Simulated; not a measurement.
# Sb_Zn in ZnS (F-43m), charge 0, part 2 of 2

Aim: the structure, spin and electronic states of Sb_Zn in ZnS (F-43m) with charge 0. The model is a cell of 54 host atoms with 1 Zn taken out and 1 Sb put in.

Plane-wave PAW DFT, r2SCAN; relaxation and single points of a defect supercell.

So far: Starting point; Geometry, r2SCAN.

### 3. Levels and charges at this geometry

Level of this step: plane-wave PAW DFT, r2SCAN; single point of a neutral defect supercell on the structure relaxed with r2SCAN; PAW set soft_1.

The relaxed structure is kept and the sampling changed to a 2×2×2 shifted mesh. This run also reports how far each state near the gap is spread, and the spin density at the nuclei.

The sampling is now a 2×2×2 shifted mesh.

q0_M1.point/input.yaml reads:

```yaml
crystal:
  checkpoint: "../q0_M1.relax.run"
  host: checkpoint
basis:
  ecutwfc: 500
  xc_grid: 2
hamiltonian:
  xc: r2scan
  pseudopotentials: { kind: paw, paw: { folder: soft_1 } }
kpoints:
  mp_grid: { grid: [2, 2, 2], shift: [0.5, 0.5, 0.5] }
magnetization:
  spin_polarized: true
  initial_magnetization: 1
  spin_locking: { lock_magnetization: hard }
scf:
  occupations: { method: fermi_dirac, width: 0.01 }
  max_iter: 80
output:
  forces: true
  eigenvalues: true
  charged_corrections:
    epsilon: 6.09
    static_epsilon: 9.21
    defect_position: [0.666667, 0.333333, 0.666667]
  eigenstates: { localisation: true }
  populations: true
  efg: {}
checkpoint:
  read: "../q0_M1.relax.run"
  write: "../q0_M1.point.run"
  compress: false
  write_wavefunctions: false
  write_every: 100000
```

Command:

```
$ dft run input.yaml --threads 4 --pin off --max-ram 15073MiB --backend cpu --events-out ev --progress --plain --runs-dir out
```

Numbers of over 12 decimals in the logs are rounded to 6 here.

What it wrote:

```text
[...]
crystal.checkpoint: the structure is that of <dir>, a `relax` run, at its step 10: its result, under r2scan at a charge of 0 e; 54 atoms read, 0 with a starting moment; crystal.structure_sha256 for this input is
Sb: output.efg is read without spin–orbit coupling, which moves field gradients at and beside such atoms by some per cent and up to a factor of two; PAW files take it under magnetization.noncollinear and magnetization.spin_orbit
[...]
Crystal: 54 atoms, lattice volume = 1057.178 Å³
Basis set: ecut = 500 eV, 26813 PW (Γ), exchange–correlation on 180×180×180 points (8 copies of the dense FFT grid, shifted against one another)
Bands: 299, of which v1, the nominal top of the filled ones, is band 245 counted from 1 (244 counted from 0)
Symmetry: 1 space group operations
[...]
k-points: 4 of 8 (time reversal used)
[...]
Stability of the state it starts from, as read at its close in the collinear treatment: not read, because the mixer in use, unlike msr1, does not test its closes by its own steps (another_mixer); its run was given moments
Starting moments: Σ|m| = 1 μB on 54 of 54 sites; this step starts from the density that it was given
[...]
SCF iter  11: F=-117472.581951 eV  HF=-117472.581951 eV  |F-HF|=3.35e-10  |Δ(HF+E_count)|=   1.11e-7  Δρ=1.03e-6 (↑1.03e-6 ↓9.96e-7)  dr2=3.37e-8  dr2_τ=4.23e-10  dr2_m=4.22e-10  M=1.000 μB ∫|m|=1.147 μB  ethr=1.57e-11  ⟨swp⟩=5.0  Hψ=8892  notcnv=0
SCF 1 converged in 11 iterations: F = -117472.581951 eV  dr2 = 3.37e-8
[...]
this state was not tested for a lower state beside it, because the mixer in use, unlike msr1, does not test its closes by its own steps (another_mixer; see scf.mixing.algorithm and scf.lower_state_search)
SCF converged after 11 iterations
Magnetization: 1.0000 μB (245.0000 up, 244.0000 down)
Absolute magnetization: 1.1525 μB (∫|ρ↑−ρ↓|, with the PAW one-centre terms)
[...]
Per-site moments (μB) at R_I (Å): [(0.00049585, 0.958810), (-0.00125989, 0.949089), (0.000397272, 0.958285), [... 51 left out ...]
Free energy (F): -117472.581951 eV
[...]
Internal energy: -117472.581951 eV  (E = F + TS)
E sigma→0 (E₀):  -117472.581951 eV
Fermi energy:    7.982785 (↑ 8.256136, ↓ 7.515670) eV
[...]
--- Forces (eV/Å), atoms counted from 1 ---
  atom   1  Zn     0.02706652     0.02289304     0.02740918
  atom   2  S     -0.06415911    -0.09220240    -0.08330804
  [... 19 atoms left out ...]
  atom  22  S     -0.07318631    -0.20696496    -0.07436003
  [... 1 atom left out ...]
  atom  24  S      0.01273036     0.12794507     0.15850058
  [... 3 atoms left out ...]
  atom  28  S      0.06102483    -0.06166408     0.05664512
  atom  29  Zn    -0.01396482     0.05407485     0.04849029
  [... 5 atoms left out ...]
  atom  35  Zn     0.01393164     0.03125257     0.00295489
  [... 4 atoms left out ...]
  atom  40  S      0.15468597     0.13189226     0.01428211
  [... 4 atoms left out ...]
  atom  45  Zn     0.04583364     0.05440084    -0.01398278
  [... 1 atom left out ...]
  atom  47  Sb    -0.07567437     0.04861958    -0.07640761
  [... 3 atoms left out ...]
  atom  51  Zn     0.00165215     0.03035236     0.01360014
  [... 1 atom left out ...]
  atom  53  Zn     0.02422694     0.01729895     0.02470106
  [... 1 atom left out ...]
  max |Σ_I F_I| component: 7.28e-4 eV/Å
--- PAW observables at the nuclei: V_zz in 10²¹ V/m², potentials from the cell's mean, atoms counted from 1 ---
  [... 42 lines on atoms farther from the defect left out ...]
  atom  22  S  V_zz =    +2.429369   η = 0.5314   by run symmetry: allowed
            electrostatic potential = -1632.870032 V   contact ρ = 19867.700522 e/Å³   contact ρ_s (e/Å³): all electrons +0.032600, valence +0.034248
  [... 2 lines on atoms farther from the defect left out ...]
  atom  24  S  V_zz =    -2.949451   η = 0.1605   by run symmetry: allowed
[...]
atom  28  S  V_zz =    -2.998077   η = 0.0761   by run symmetry: allowed
[...]
atom  29  Zn V_zz =    +1.836581   η = 0.6685   by run symmetry: allowed
[...]
atom  35  Zn V_zz =    -1.872523   η = 0.7378   by run symmetry: allowed
[...]
atom  40  S  V_zz =    -2.971106   η = 0.1618   by run symmetry: allowed
[...]
atom  45  Zn V_zz =    +1.821891   η = 0.6799   by run symmetry: allowed
[...]
atom  47  Sb V_zz =   -47.827818   η = 0.1276   by run symmetry: allowed
[...]
atom  51  Zn V_zz =    -1.866384   η = 0.7464   by run symmetry: allowed
[...]
atom  53  Zn V_zz =    -2.154712   η = 0.2784   by run symmetry: allowed
[...]
--- Band table (eV; the first three rows and the last of 8) ---
[...]
[... further k-points left out ...]
--- Löwdin populations: 54 sites ---
  site symbol       q [e]    m [muB]
     0     Zn     10.6750     0.0002
     1      S      7.1236    -0.0013
  [... 19 atoms left out ...]
    21      S      6.8958     0.0049
  [... 1 atom left out ...]
    23      S      6.9454     0.0156
  [... 3 atoms left out ...]
    27      S      7.0359     0.1593
    28     Zn     10.6695     0.0006
  [... 5 atoms left out ...]
    34     Zn     10.6724     0.0010
  [... 4 atoms left out ...]
    39      S      6.9460     0.0157
  [... 4 atoms left out ...]
    44     Zn     10.6695     0.0006
  [... 1 atom left out ...]
    46     Sb     14.5894     0.6912
  [... 3 atoms left out ...]
    50     Zn     10.6725     0.0010
  [... 1 atom left out ...]
    52     Zn     10.6755    -0.0005
  [... 1 atom left out ...]
  spilling = 0.010454 (of n_electrons = 489.000000)
```

Elapsed: 7.5 min, on 4 threads of Arm Neoverse V1, shared host; peak memory 8.2 GiB; 29 min of CPU time.

The column dr2 measures how far the density is from self-consistency, as an energy; F and HF (Harris–Foulkes) agree once it is small.

Under r2SCAN at a 2×2×2 shifted mesh the largest force component on this structure is 0.21 eV/Å, so it isn't at rest in these settings.

From eigenstates.tsv, first k-point; energies on the run's zero. The participation number counts the atoms that a state is spread over, of 54; bands count from 0.

```csv
spin,band,energy (eV),occupation,participation,largest share on,share
down,238,5.182,1.00,40.2,S28,0.05
down,239,5.290,1.00,41.8,S2,0.05
down,240,5.296,1.00,37.0,S28,0.07
down,241,5.696,1.00,40.5,S2,0.04
down,242,5.707,1.00,38.3,S28,0.06
down,243,6.292,1.00,6.3,S40,0.23
down,244,8.326,0.00,4.3,Sb47,0.46
down,245,8.940,0.00,42.4,Sb47,0.08
down,246,9.167,0.00,9.0,Sb47,0.29
down,247,9.638,0.00,8.5,Sb47,0.29
down,248,9.658,0.00,44.0,Zn33,0.03
up,239,5.270,1.00,40.9,S28,0.05
up,240,5.283,1.00,41.4,S2,0.05
up,241,5.683,1.00,41.0,S28,0.04
up,242,5.687,1.00,40.7,S2,0.04
up,243,6.124,1.00,6.4,S40,0.23
up,244,7.317,1.00,4.0,Sb47,0.47
up,245,8.873,0.00,14.9,Sb47,0.22
up,246,9.059,0.00,21.1,Sb47,0.17
up,247,9.494,0.00,7.2,Sb47,0.31
up,248,9.652,0.00,44.3,Zn41,0.03
up,249,9.825,0.00,40.3,Zn21,0.06
```

Under r2SCAN at the first k-point of a 2×2×2 shifted mesh, the highest filled state is spin up, spread over 4 of 54 atoms, and the lowest empty one, 1.01 eV above it, is spin down, spread over 4 of 54 atoms.

Valence electrons by atom (Löwdin), nearest atoms first, with the excess over far atoms of the same element, which can also hold differences between inequivalent host sites (the log counts sites from 0):

```csv
atom,distance from the centre (Å),electrons,excess
Sb47,0.71,14.589,-
S28,2.29,7.036,-0.095
S22,2.52,6.896,-0.235
S24,2.81,6.945,-0.186
S40,2.82,6.946,-0.185
Zn53,3.75,10.675,0.001
Zn35,3.76,10.672,-0.002
Zn51,3.77,10.672,-0.002
```

The largest moments in the atoms' spheres: Sb47 0.23, S28 0.11, S54 0.01, S40 0.01, S24 0.01, S52 0.01 μB.

Contact couplings A = (2/3) μ0 ge μB gN μN ρs / (2S h), for each element's most abundant magnetic isotope:

```csv
atom,isotope,distance from the centre (Å),contact spin density (e/Å³),A (MHz)
S28,33S,2.29,2.43,123.6
Sb47,121Sb,0.71,-0.737,-117.6
S54,33S,4.41,0.344,17.5
S16,33S,5.82,0.164,8.4
S32,33S,5.82,0.164,8.3
S52,33S,4.45,0.164,8.3
S36,33S,4.45,0.163,8.3
S34,33S,5.84,0.0959,4.9
Zn13,67Zn,6.53,0.101,4.2
Zn53,67Zn,3.75,-0.0838,-3.5
```

From the caveats of place-levels on the r2SCAN run of this state at a 2×2×2 shifted mesh, each cut to its opening words:

- charge 0 (1 μB): its alignment with the host at atomic sites is doubtful: the mean over the far sites moves by +0.0963 eV from their farther parts to their nearer, more than [...]
- charge 0 (1 μB): flagged: stability check not made

### 4. Results

```
charge                                                                 : 0
total moment                                                           : 1.00 μB, locked in the input
energy gained in the first finished relaxation of this state as set up : 3.65 eV, from the randomly displaced start
largest displacement from the ideal sites                              : 0.72 Å
neighbours of Sb47                                                     : S 2.56, S 2.60, S 2.60, S 2.99, Zn 3.31, Zn 3.31 Å
move of Sb47 off its site                                              : 0.72 Å
highest filled state at the first k-point                              : spin up, spread over 4 of 54 atoms
lowest empty state at the first k-point                                : 1.01 eV above it, spin down, spread over 4 of 54 atoms
```

In words: At charge 0 the cell relaxes by 3.65 eV from its start (a figure that depends in part on that start) in its first finished relaxation; after the last one (r2SCAN) atoms stand up to 0.72 Å from the ideal sites; at the first k-point the highest filled state is spread over 4 of 54 atoms and the lowest empty one lies 1.01 eV above it. place-levels (r2SCAN) holds charge 0 at 1 μB, and puts (+1/0) at 1.84 eV and (0/−1) at 2.55 eV above the valence top, with a gap of 2.70 eV. The energy fell by 3.648 eV from the randomly displaced start; against the sites as typed, Sb47 ends farthest off, by 0.72 Å, once the mean shift is taken out. Sb47 ends 0.71 Å from where it was put, so the defect's name tells the start alone. What this leaves open: r2SCAN makes the gap too small and tends to spread out bound carriers; spin–orbit coupling, which can matter with heavy atoms, is left out; force components of up to 0.21 eV/Å remain in a run at the final settings.

[Logs are printed without paths, hosts, clocks, repeated set-up lines and the standing remarks that a program may print on its own settings, such as how far it seeks lower states.]

[Hosts, paths, dates, database ids (printed as entryN), source tags and the programs' standing remarks are cut or masked in the printed files.]

[A defect's name tells the site on which it was built; relaxed atoms can leave that site.]

[For some hosts the program warned that the k-mesh of the response run may be too coarse for force constants and the static dielectric constant; such warnings are not shown here.]
